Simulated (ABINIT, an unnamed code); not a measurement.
# InP (F-43m): G0W0 with ABINIT, start to end, part 2 of 3

How does a plane-wave GW calculation on InP (F-43m) run from the first input to the gap?

ABINIT 10.8.3.22 (patched build); PBE and many-body steps on it, plane waves. Known limits of the many-body steps: not at the basis limit; exchange with frozen shells missing; mesh may overstate the screening; no spin-orbit coupling; coarse k mesh.

So far. Step 2 (Ground state): The gap is direct, at Γ.

The database entry behind the starting cell differs from later determinations by our own check (0.1 to 0.3 % short, probably kX units), so it need not match the best structure at ambient conditions.

### 3. Bands along the symmetry lines

Level of this step: DFT, PBE, plane waves, norm-conserving pseudopotentials (ABINIT).

Levels along a band path, at the cheap level, show where the edges lie and whether the meshes to come will hold them.

File run.abi:

```
acell 3*1.0 Angstrom
rprim 
  0.000000000000 2.930500000000 2.930500000000
  2.930500000000 -0.000000000000 2.930500000000
  2.930500000000 2.930500000000 0.000000000000
ntypat 2
znucl 49 15
natom 2
typat 1 2
xred 
  0.000000000000 0.000000000000 0.000000000000
  0.250000000000 0.250000000000 0.250000000000
pp_dirpath "pseudos"
pseudos "In.upf, P.upf"
ecut 31
iscf -2
irdden 1
kptopt 0
nkpt 50
kpt 
  0.00000000 0.00000000 0.00000000
  -0.06250000 -0.06250000 0.00000000
  -0.12500000 -0.12500000 0.00000000
  -0.18750000 -0.18750000 0.00000000
  -0.25000000 -0.25000000 0.00000000
  -0.31250000 -0.31250000 0.00000000
  -0.37500000 -0.37500000 0.00000000
  -0.43750000 -0.43750000 0.00000000
  -0.50000000 -0.50000000 0.00000000
  -0.48437500 -0.48437500 0.03125000
  -0.46875000 -0.46875000 0.06250000
  -0.45312500 -0.45312500 0.09375000
  -0.43750000 -0.43750000 0.12500000
  -0.42187500 -0.42187500 0.15625000
  -0.40625000 -0.40625000 0.18750000
  -0.39062500 -0.39062500 0.21875000
  -0.37500000 -0.37500000 0.25000000
  -0.37500000 0.00000000 0.37500000
  -0.32812500 0.00000000 0.32812500
  -0.28125000 0.00000000 0.28125000
  -0.23437500 0.00000000 0.23437500
  -0.18750000 0.00000000 0.18750000
  -0.14062500 0.00000000 0.14062500
  -0.09375000 0.00000000 0.09375000
  -0.04687500 0.00000000 0.04687500
  0.00000000 0.00000000 0.00000000
  0.00000000 0.00000000 0.06250000
  0.00000000 0.00000000 0.12500000
  0.00000000 0.00000000 0.18750000
  0.00000000 0.00000000 0.25000000
  0.00000000 0.00000000 0.31250000
  0.00000000 0.00000000 0.37500000
  0.00000000 0.00000000 0.43750000
  -0.00000000 -0.00000000 0.50000000
  -0.06250000 -0.03125000 0.46875000
  -0.12500000 -0.06250000 0.43750000
  -0.18750000 -0.09375000 0.40625000
  -0.25000000 -0.12500000 0.37500000
  -0.31250000 -0.15625000 0.34375000
  -0.37500000 -0.18750000 0.31250000
  -0.43750000 -0.21875000 0.28125000
  -0.50000000 -0.25000000 0.25000000
  -0.50000000 -0.28125000 0.21875000
  -0.50000000 -0.31250000 0.18750000
  -0.50000000 -0.34375000 0.15625000
  -0.50000000 -0.37500000 0.12500000
  -0.50000000 -0.40625000 0.09375000
  -0.50000000 -0.43750000 0.06250000
  -0.50000000 -0.46875000 0.03125000
  -0.50000000 -0.50000000 0.00000000
istwfk *1
nband 16
nbdbuf 2
tolwfr 1e-08
nstep 40
prtwf 0
prtvol 0
indata_prefix "in"
outdata_prefix "out"
tmpdata_prefix "tmp"
```

On the command line:

```console
> abinit run.abi > log
```

Numbers of over 12 decimals in the logs are rounded to 6 here.

The program printed:

```text
.Version 10.8.3.22 of ABINIT. v10.8.2 released Aug 2026.

 Symmetries : space group F-4 3 m (#216); Bravais cF (face-center cubic)
[... echo of the input left out ...]
== DATASET  1 ==================================================================
-   mpi_nproc: 1, omp_nthreads: -1 (-1 if OMP is not activated)

--- !DatasetInfo
iteration_state: {dtset: 1, }
dimensions: {natom: 2, nkpt: 50, mband: 16, nsppol: 1, nspinor: 1, nspden: 1, mpw: 2826, }
cutoff_energies: {ecut:  31.0, pawecutdg:  -1.0, }
electrons: {nelect:   1.80000000E+01, charge:   0.00000000E+00, occopt:   1.00000000E+00, tsmear:   1.00000000E-02, }

 Real(R)+Recip(G) space primitive vectors, cartesian coordinates (Bohr,Bohr^-1):
 R(1)=  0.0000000  5.5378424  5.5378424  G(1)= -0.0902879  0.0902879  0.0902879
 R(2)=  5.5378424  0.0000000  5.5378424  G(2)=  0.0902879 -0.0902879  0.0902879
 R(3)=  5.5378424  5.5378424  0.0000000  G(3)=  0.0902879  0.0902879 -0.0902879
 Unit cell volume ucvol=  3.3966576E+02 bohr^3
 Angles (23,13,12)=  6.00000000E+01  6.00000000E+01  6.00000000E+01 degrees

 getcut: wavevector=  0.0000  0.0000  0.0000  ngfft=  40  40  40
         ecut(hartree)=     31.000   => boxcut(ratio)=   2.03779

--- Pseudopotential description ------------------------------------------------
- In Generated using ONCVPSP code by D. R. Hamann
- 49.00000  13.00000  171031                  znucl, zion, pspdat
12 -101130 2 -1 1964                          pspcod,pspxc,lmax,lloc,mmax
     nproj     2     2     2
  pspatm : epsatm=   25.32675051
         --- l  ekb(1:nproj) -->
             0   12.954319    1.927713
             1    5.974470    1.008552
             2   -4.045051   -1.239133
 pspatm: atomic psp has been read  and splines computed

- P Generated using ONCVPSP code by D. R. Hamann
- 15.00000   5.00000  171031                  znucl, zion, pspdat
12 -101130 2 -1 1298                          pspcod,pspxc,lmax,lloc,mmax
     nproj     2     2     2
  pspatm : epsatm=    8.05910421
         --- l  ekb(1:nproj) -->
[...]
pspatm: atomic psp has been read  and splines computed

--------------------------------------------------------------------------------

================================================================================
 prteigrs : about to open file out_EIG
 Non-SCF case, kpt    1 (  0.00000  0.00000  0.00000), residuals and eigenvalues=
  2.29E-09  2.57E-09  6.15E-09  4.64E-09  7.20E-09  8.98E-09  1.79E-09  2.72E-09
  7.19E-09  9.04E-09  6.70E-10  7.20E-09  5.55E-09  3.10E-09  4.87E-06  2.16E-05
 -3.5918E-01 -3.5918E-01 -3.5918E-01 -3.5371E-01 -3.5371E-01 -2.5890E-01
  1.6440E-01  1.6440E-01  1.6440E-01  1.9047E-01  3.1464E-01  3.1464E-01
  3.1464E-01  4.7994E-01  5.1030E-01  5.1032E-01
 Non-SCF case, kpt    2 ( -0.06250 -0.06250  0.00000), residuals and eigenvalues=
  6.58E-09  2.51E-09  7.56E-09  4.47E-09  5.68E-09  1.96E-09  9.21E-09  1.51E-09
[...]
-3.5949E-01 -3.5904E-01 -3.5904E-01 -3.5377E-01 -3.5366E-01 -2.5670E-01
[...]
3.2209E-01  4.8684E-01  4.9299E-01  5.1167E-01
 Non-SCF case, kpt    3 ( -0.12500 -0.12500  0.00000), residuals and eigenvalues=
[...]
3.4156E-01  4.5110E-01  5.1572E-01  5.2367E-01
[...]
Non-SCF case, kpt   49 ( -0.50000 -0.46875  0.03125), residuals and eigenvalues=
[...]
Non-SCF case, kpt   50 ( -0.50000 -0.50000  0.00000), residuals and eigenvalues=
[...]
-3.6586E-01 -3.5557E-01 -3.5537E-01 -3.5537E-01 -3.5243E-01 -1.7177E-01
 -4.7053E-02  7.9159E-02  7.9159E-02  2.2910E-01  2.4757E-01  5.0380E-01
[...]
--- !ResultsGS
iteration_state: {dtset: 1, }
comment   : Summary of ground state results
lattice_vectors:
- [  0.0000000,   5.5378424,   5.5378424, ]
- [  5.5378424,  -0.0000000,   5.5378424, ]
- [  5.5378424,   5.5378424,   0.0000000, ]
lattice_lengths: [   7.83169,    7.83169,    7.83169, ]
lattice_angles: [ 60.000,  60.000,  60.000, ] # degrees, (23, 13, 12)
lattice_volume:   3.3966576E+02
convergence: {deltae:  0.000E+00, res2:  0.000E+00, residm:  9.984E-09, diffor:  0.000E+00, }
etotal    :  -7.33929214E+01
entropy   :   0.00000000E+00
fermie    :   1.64403255E-01
cartesian_stress_tensor: null
pressure_GPa: null
xred      :
- [  0.0000E+00,   0.0000E+00,   0.0000E+00, In]
- [  2.5000E-01,   2.5000E-01,   2.5000E-01,  P]
cartesian_forces: null
force_length_stats: {min: null, max: null, mean: null, }

 Integrated electronic density in atomic spheres:
 ------------------------------------------------
 Atom  Sphere_radius  Integrated_density
[...]
================================================================================

 ----iterations are completed or convergence reached----

 Mean square residual over all n,k,spin=   60.673E-10; max=  99.845E-10
 reduced coordinates (array xred) for    2 atoms
       0.000000000000      0.000000000000      0.000000000000
       0.250000000000      0.250000000000      0.250000000000

 cartesian coordinates (angstrom) at end:
    1      0.000000     0.000000     0.000000
    2      1.465250     1.465250     1.465250
 length scales=  1.889726125908  1.889726125908  1.889726125908 bohr
              =  1.000000000000  1.000000000000  1.000000000000 angstroms
 prteigrs : about to open file out_EIG
 Eigenvalues (hartree) for nkpt=  50  k points:
 kpt#   1, nband= 16, wtk=  1.00000, kpt=  0.0000  0.0000  0.0000 (reduced coord)
[...]
kpt#   2, nband= 16, wtk=  1.00000, kpt= -0.0625 -0.0625  0.0000 (reduced coord)
[...]
kpt#   3, nband= 16, wtk=  1.00000, kpt= -0.1250 -0.1250  0.0000 (reduced coord)
[...]
kpt#  49, nband= 16, wtk=  1.00000, kpt= -0.5000 -0.4687  0.0313 (reduced coord)
[...]
kpt#  50, nband= 16, wtk=  1.00000, kpt= -0.5000 -0.5000  0.0000 (reduced coord)
  -0.36586   -0.35557   -0.35537   -0.35537   -0.35243   -0.17177   -0.04705    0.07916
   0.07916    0.22910    0.24757    0.50380    0.51644    0.51644    0.56134    0.59842

== END DATASET(S) ==============================================================
================================================================================

 -outvars: echo values of variables after computation  --------
            nband          16
             nkpt          50
          spgroup         216
 [... the other variables as echoed above ...]

 Calculation completed.
```

This step gave:

```yaml
gap: 0.7094 eV
k_of_the_valence_top: 0, 0, 0
k_of_the_conduction_bottom: 0, 0, 0
least_direct_gap: 0.7094 eV
```

The gap is 0.709 eV, as in the run before at this level.

Electronic bands along the path, in eV, zero at the top of the highest filled band:

| point | band 6 | band 7 | band 8 | band 9 | band 10 | band 11 | band 12 | band 13 |
| --- | --- | --- | --- | --- | --- | --- | --- | --- |
| Γ | -11.52 | 0.00 | 0.00 | 0.00 | 0.71 | 4.09 | 4.09 | 4.09 |
| halfway | -10.62 | -3.34 | -1.41 | -1.41 | 2.48 | 3.14 | 6.38 | 6.38 |
| X | -9.15 | -5.75 | -2.32 | -2.32 | 1.76 | 2.26 | 9.24 | 9.58 |
| halfway | -9.13 | -5.71 | -2.75 | -2.22 | 2.04 | 2.87 | 8.41 | 8.71 |
| U | -9.16 | -5.61 | -3.30 | -1.94 | 2.36 | 4.39 | 7.52 | 7.55 |
| jump to K | -9.16 | -5.61 | -3.30 | -1.94 | 2.36 | 4.39 | 7.52 | 7.55 |
| halfway | -10.53 | -3.80 | -2.01 | -0.57 | 2.84 | 4.69 | 4.99 | 5.22 |
| Γ | -11.52 | 0.00 | 0.00 | 0.00 | 0.71 | 4.09 | 4.09 | 4.09 |
| halfway | -10.84 | -3.44 | -0.56 | -0.56 | 1.79 | 4.79 | 4.79 | 5.33 |
| L | -9.80 | -5.73 | -0.97 | -0.97 | 1.50 | 4.80 | 4.80 | 7.12 |
| halfway | -9.48 | -5.55 | -2.69 | -1.63 | 3.17 | 4.19 | 5.89 | 7.23 |
| W | -9.07 | -5.60 | -2.95 | -2.91 | 4.30 | 4.38 | 5.57 | 6.21 |
| halfway | -9.11 | -5.68 | -2.65 | -2.64 | 2.69 | 3.10 | 7.66 | 7.75 |
| X | -9.15 | -5.75 | -2.32 | -2.32 | 1.76 | 2.26 | 9.24 | 9.58 |

The electronic bands as a text plot (rows in eV, shown from -8.0 to 6.7 only):

```
    6.4 |     ++            ++                 +         ++++
    5.8 |    +              ++               ++      ++++ ++
    5.2 |                  ++++++++         +     +++    +
    4.6 | +++             +     ++++++   +++++++++++++  +++
    4.0 |++              +       ++++++++++           ++++ ++
    3.3 |  ++ ++        +                             ++    ++
    2.7 |    ++++++    +   ++++++++                  +       +++
    2.1 |  ++   +++++++++++        ++      +        +         +++
    1.5 | +        +++               +   ++ ++++++++
    0.9 |+                            +++
    0.3 |*                           ***
   -0.3 | ***                   ******  *****
   -1.0 | *  *                **   ***       ********
   -1.6 |  ** ****         ***   ****    **         ***
   -2.2 |    *    *********     *                    * **      **
   -2.8 |              **     ** **        *          ** ******
   -3.4 |     **         *****              *           **
   -4.0 |       **              *            **
   -4.6 |                     **
   -5.2 |         ***      ***                 **     ***
   -5.9 |            ******                      *****   ********
   -6.5 |
   -7.1 |
   -7.7 |
         Γ           X  U|K            Γ         L        W     X
```

### 4. Empty states on the mesh, 4×4×4 mesh, 98 bands

The sums over transitions need many empty states on a uniform mesh; this step solves for them.

File run.abi:

```
acell 3*1.0 Angstrom
rprim 
  0.000000000000 2.930500000000 2.930500000000
  2.930500000000 -0.000000000000 2.930500000000
  2.930500000000 2.930500000000 0.000000000000
ntypat 2
znucl 49 15
natom 2
typat 1 2
xred 
  0.000000000000 0.000000000000 0.000000000000
  0.250000000000 0.250000000000 0.250000000000
pp_dirpath "pseudos"
pseudos "In.upf, P.upf"
ecut 31
ngkpt 4 4 4
nshiftk 1
shiftk 0 0 0
kptopt 1
chksymbreak 0
iscf -2
irdden 1
istwfk *1
nband 98
nbdbuf 8
tolwfr 1e-09
nstep 60
prtvol 0
indata_prefix "in"
outdata_prefix "out"
tmpdata_prefix "tmp"
```

On the command line:

```console
> abinit run.abi > log
```

The program printed:

```text
.Version 10.8.3.22 of ABINIT. v10.8.2 released Aug 2026.

 Symmetries : space group F-4 3 m (#216); Bravais cF (face-center cubic)
[... echo of the input left out ...]
== DATASET  1 ==================================================================
-   mpi_nproc: 1, omp_nthreads: -1 (-1 if OMP is not activated)

--- !DatasetInfo
iteration_state: {dtset: 1, }
dimensions: {natom: 2, nkpt: 8, mband: 98, nsppol: 1, nspinor: 1, nspden: 1, mpw: 2826, }
cutoff_energies: {ecut:  31.0, pawecutdg:  -1.0, }
electrons: {nelect:   1.80000000E+01, charge:   0.00000000E+00, occopt:   1.00000000E+00, tsmear:   1.00000000E-02, }

 Real(R)+Recip(G) space primitive vectors, cartesian coordinates (Bohr,Bohr^-1):
 R(1)=  0.0000000  5.5378424  5.5378424  G(1)= -0.0902879  0.0902879  0.0902879
 R(2)=  5.5378424  0.0000000  5.5378424  G(2)=  0.0902879 -0.0902879  0.0902879
 R(3)=  5.5378424  5.5378424  0.0000000  G(3)=  0.0902879  0.0902879 -0.0902879
 Unit cell volume ucvol=  3.3966576E+02 bohr^3
 Angles (23,13,12)=  6.00000000E+01  6.00000000E+01  6.00000000E+01 degrees

 getcut: wavevector=  0.0000  0.0000  0.0000  ngfft=  40  40  40
         ecut(hartree)=     31.000   => boxcut(ratio)=   2.03779

--- Pseudopotential description ------------------------------------------------
- In Generated using ONCVPSP code by D. R. Hamann
- 49.00000  13.00000  171031                  znucl, zion, pspdat
12 -101130 2 -1 1964                          pspcod,pspxc,lmax,lloc,mmax
     nproj     2     2     2
  pspatm : epsatm=   25.32675051
         --- l  ekb(1:nproj) -->
             0   12.954319    1.927713
             1    5.974470    1.008552
             2   -4.045051   -1.239133
 pspatm: atomic psp has been read  and splines computed

- P Generated using ONCVPSP code by D. R. Hamann
- 15.00000   5.00000  171031                  znucl, zion, pspdat
12 -101130 2 -1 1298                          pspcod,pspxc,lmax,lloc,mmax
     nproj     2     2     2
  pspatm : epsatm=    8.05910421
         --- l  ekb(1:nproj) -->
[...]
pspatm: atomic psp has been read  and splines computed

--------------------------------------------------------------------------------

================================================================================
 prteigrs : about to open file out_EIG
 Non-SCF case, kpt    1 (  0.00000  0.00000  0.00000), residuals and eigenvalues=
  2.06E-10  3.20E-10  5.05E-10  2.21E-10  2.64E-10  4.36E-10  8.37E-11  5.71E-10
  8.25E-10  3.88E-10  2.17E-10  4.59E-10  6.39E-10  3.40E-10  1.98E-10  6.03E-10
  2.06E-10  4.48E-10  8.74E-10  3.99E-10  1.18E-10  3.47E-10  4.88E-10  1.60E-10
[...]
9.71E-05  8.23E-06
 -3.5918E-01 -3.5918E-01 -3.5918E-01 -3.5371E-01 -3.5371E-01 -2.5890E-01
  1.6440E-01  1.6440E-01  1.6440E-01  1.9047E-01  3.1464E-01  3.1464E-01
  3.1464E-01  4.7994E-01  5.1030E-01  5.1030E-01  5.7734E-01  5.7734E-01
[...]
2.7553E+00  2.7553E+00  2.8135E+00  2.8135E+00  2.8358E+00  2.8358E+00
  2.8358E+00  2.9883E+00  2.9890E+00  2.9896E+00  2.9997E+00  3.0001E+00
  3.0019E+00  3.0043E+00
 prteigrs : prtvol=0 or 1, do not print more k-points.

--- !ResultsGS
iteration_state: {dtset: 1, }
comment   : Summary of ground state results
lattice_vectors:
- [  0.0000000,   5.5378424,   5.5378424, ]
- [  5.5378424,  -0.0000000,   5.5378424, ]
- [  5.5378424,   5.5378424,   0.0000000, ]
lattice_lengths: [   7.83169,    7.83169,    7.83169, ]
lattice_angles: [ 60.000,  60.000,  60.000, ] # degrees, (23, 13, 12)
lattice_volume:   3.3966576E+02
convergence: {deltae:  0.000E+00, res2:  0.000E+00, residm:  9.962E-10, diffor:  0.000E+00, }
etotal    :  -7.33929214E+01
entropy   :   0.00000000E+00
fermie    :   1.64403255E-01
cartesian_stress_tensor: null
pressure_GPa: null
xred      :
- [  0.0000E+00,   0.0000E+00,   0.0000E+00, In]
- [  2.5000E-01,   2.5000E-01,   2.5000E-01,  P]
cartesian_forces: null
force_length_stats: {min: null, max: null, mean: null, }

 Integrated electronic density in atomic spheres:
 ------------------------------------------------
 Atom  Sphere_radius  Integrated_density
[...]
================================================================================

 ----iterations are completed or convergence reached----

 Mean square residual over all n,k,spin=   48.502E-11; max=  99.624E-11
 reduced coordinates (array xred) for    2 atoms
       0.000000000000      0.000000000000      0.000000000000
       0.250000000000      0.250000000000      0.250000000000

 cartesian coordinates (angstrom) at end:
    1      0.000000     0.000000     0.000000
    2      1.465250     1.465250     1.465250
 length scales=  1.889726125908  1.889726125908  1.889726125908 bohr
              =  1.000000000000  1.000000000000  1.000000000000 angstroms
 prteigrs : about to open file out_EIG
 Eigenvalues (hartree) for nkpt=   8  k points:
 kpt#   1, nband= 98, wtk=  0.01563, kpt=  0.0000  0.0000  0.0000 (reduced coord)
[...]
2.73536    2.73536    2.74328    2.75533    2.75533    2.75533    2.81355    2.81355
   2.83581    2.83581    2.83581    2.98832    2.98898    2.98964    2.99969    3.00005
   3.00195    3.00427
 prteigrs : prtvol=0 or 1, do not print more k-points.

== END DATASET(S) ==============================================================
================================================================================

 -outvars: echo values of variables after computation  --------
            nband          98
             nkpt           8
          spgroup         216
 [... the other variables as echoed above ...]

 Calculation completed.
```

Numbers from this step:

* gap: 0.7094 eV
* k of the valence top: 0, 0, 0
* k of the conduction bottom: 0, 0, 0
* least direct gap: 0.7094 eV
* k points computed: 8
* lowest point of the top converged band, above the valence top: 68.9618 eV

On this mesh the gap is 0.709 eV.

(Part 2 of 3 ends here.)

[Paths, hosts, dates, memory and timing lines, banners, echoed tables and standing remarks are left out of the program output.]

[Logs are printed without paths, hosts, clocks, repeated set-up lines and the standing remarks that a program may print on its own settings, such as how far it seeks lower states.]

[Runs of the session that timed out or met a known fault of the program may be left out.]

[Hosts, paths, dates, database ids (printed as entryN), source tags and the programs' standing remarks are cut or masked in the printed files.]

[G0W0 gaps are taken among the corrected bands and points alone; a level outside them can change the order at an edge.]

[Where the unnamed code stands beside ABINIT at settings called matched, ABINIT's density can come from a denser mesh and the files from another edition; pairs whose starting gaps differed by over 0.03 eV were left out, so agreement reads better than it is.]
